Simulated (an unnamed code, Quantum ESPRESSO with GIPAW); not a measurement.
# From a shielding tensor to span, skew and asymmetry: 19F in K3SO4F

A GIPAW calculation (PBEsol, plane-wave PAW, Quantum ESPRESSO with GIPAW in a patched development version; no macroscopic shape term) gives this shielding tensor, in ppm and Cartesian axes, for one F site of K3SO4F (atom 9; bound to K6; site symmetry 4/m):

```
    269.96        0.94        0.00
     -0.94      269.96        0.00
      0.00        0.00      256.91
```

The cell is the I4/mcm form of a database entry, atoms relaxed, static and at 0 K.

Shifts follow from reference lines fitted to measured solids with this functional and these files. 19F: δ = (90.6 − σ) / 1.258, zero at CFCl3, fitted to 14 measured values, from BaF2, BaLiF3, CdF2, InF3, K3YF6, KF, LiF, MgF2 and NaF and others, with a scatter of 7.1 ppm r.m.s. (CaF2, LaF3 and ScF3 fall off this line, as semilocal functionals put their cations' empty d or f shells too low, and are left out), on σ without the shape term. Kinds of site that fitted badly were split off after the misses were seen, so the scatter is that of the points kept.

**Task.** Find the isotropic shielding, the principal values, span and skew, and the reduced anisotropy and asymmetry, and turn them into shifts.

1. The isotropic value is a third of the trace: (269.96 + 269.96 + 256.91) / 3 = 265.6 ppm.

2. Line positions depend to first order on the symmetric part alone, (σ + σᵀ)/2. The antisymmetric part, at most 0.9 ppm here, drops out. Less the isotropic value, the symmetric part is

```
      4.35        0.00        0.00
      0.00        4.35        0.00
      0.00        0.00       -8.70
```

3. For this traceless matrix D, let p = tr(D²)/6 = 18.92 and q = det(D)/2 = -82.31. With φ = arccos(q / p^(3/2)) / 3 = 60.00°, the eigenvalues are 2√p cos(φ + 120°·m): 4.4, 4.4 and -8.7. So σ11 = 256.9, σ22 = 270.0 and σ33 = 270.0 ppm.

4. Span Ω = σ33 − σ11 = 13.0 ppm. Skew κ = 3(σ_iso − σ22)/Ω = -1.00.

5. In the Haeberlen order, zz is the value farthest from σ_iso (256.9), yy the nearest (270.0). The reduced anisotropy is σ_zz − σ_iso = -8.7 ppm and η = (σ_yy − σ_xx)/(σ_zz − σ_iso) = 0.00. η = 0 and κ = ±1 follow from the axis through the site.

6. On the shift scale δ = (90.6 − σ) / 1.258: δ_iso = -139.2 ppm, δ11 = -132.3, δ22 = -142.7, δ33 = -142.7 ppm. From the shielding alone, a static powder pattern of a rigid site has its edges at δ11 and δ33 and its peak at δ22; dipolar couplings among these abundant spins would blur it. The line's scatter, 7.1 ppm, is the least error to expect on δ_iso. The slope was fitted to isotropic values, so its use on principal values is an assumption.

Measured cost of this study's runs, whether or not they are used above (PBEsol, K3SO4F, 18 atoms, k-mesh 3×3×3, cutoff 55 Ry), all on 8 MPI ranks of Arm Neoverse N1, shared host:

| program | run | wall time |
| --- | --- | --- |
| Quantum ESPRESSO's pw.x | SCF | 4.9 min |
| Quantum ESPRESSO's gipaw.x | NMR shieldings | 22 min |

Each time is that of one step. Some steps read the files of earlier runs, which need not all be listed here.

[Banner, clock, file and message-heading lines were taken out of the pw.x and gipaw.x logs.]

[Logs are printed without paths, hosts, clocks, repeated set-up lines and the standing remarks that a program may print on its own settings, such as how far it seeks lower states.]

[Hosts, paths, dates, database ids (printed as entryN), source tags and the programs' standing remarks are cut or masked in the printed files.]

[This study's Quantum ESPRESSO runs used a patched development version (8.0dev).]
